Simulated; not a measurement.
Entries from a set of simulations; values are calculated unless marked as measured.

```cif
data_re
_symmetry_space_group_name_H-M 'P6_3/mmc'
_symmetry_Int_Tables_number 194
_cell_length_a 2.7729
_cell_length_b 2.7729
_cell_length_c 4.4891
_cell_angle_alpha 90.000
_cell_angle_beta 90.000
_cell_angle_gamma 120.000
_cell_volume 29.89
loop_
_atom_site_label
_atom_site_type_symbol
_atom_site_symmetry_multiplicity
_atom_site_Wyckoff_symbol
_atom_site_fract_x
_atom_site_fract_y
_atom_site_fract_z
_atom_site_occupancy
Re1 Re 2 c 0.33333 0.66667 0.25000 1
_calc_subject 'Which settings matter for the resistivity of Re (P6_3/mmc)'
_calc_method 'DFT PBE, scalar-relativistic, plane waves, PAW'
_calc_program 'unnamed code'
_calc_settings_of_one_run 'cutoff 420 eV, 15×15×8 k-mesh, Methfessel-Paxton occupations, smearing width 0.2 eV, 18×18×8 scattering mesh, 3×3×2 q-mesh'
_calc_cost '17 runs, 24 min in all on 4 threads of Intel Xeon 6975P-C (Granite Rapids), shared host (the runs of this entry)'
_calc_notes 'The resistivity is not converged: the component that moves most changes by 24 % between the two finest meshes at 300 K. No spin–orbit coupling, which matters for Re. In the run quoted no mode is imaginary at the wavevectors of the 3×3×2 mesh; another run of the session found or stopped at an imaginary mode. Only scattering by harmonic phonons counts; impurities, grain boundaries and thermal expansion are left out.'
_calc_run 'PBE, q 3×3×2, k 15×15×8, scattering 18×18×8 (k mesh 15×15×8)'
_calc_coupling_constant_lambda '0.740'
_calc_log_mean_phonon_energy_omega_log '14.3 meV'
_calc_states_at_the_fermi_level '0.761 states/eV/spin/cell'
_calc_resistivity_at_300_k '16.2, 16.2, 11.4 μΩ cm (xx, yy, zz)'
_calc_drude_plasma_energy '6.92, 6.92, 8.71 eV (xx, yy, zz)'
_calc_resistivity_times_mean_free_path '7.07, 7.07, 4.54 × 10⁻¹⁶ Ω m² (xx, yy, zz)'
_calc_hall_coefficient_at_300_k '19, 19, 24 (field along x, y, z) × 10⁻¹¹ m³/C'
_calc_change_between_its_two_finest_scattering_meshes 'λ 18 %, resistivity at 300 K 24 %'
_calc_time_of_that_run '3 min'
```

[Logs are printed without paths, hosts, clocks, repeated set-up lines and the standing remarks that a program may print on its own settings, such as how far it seeks lower states.]

[Hosts, paths, dates, database ids (printed as entryN), source tags and the programs' standing remarks are cut or masked in the printed files.]
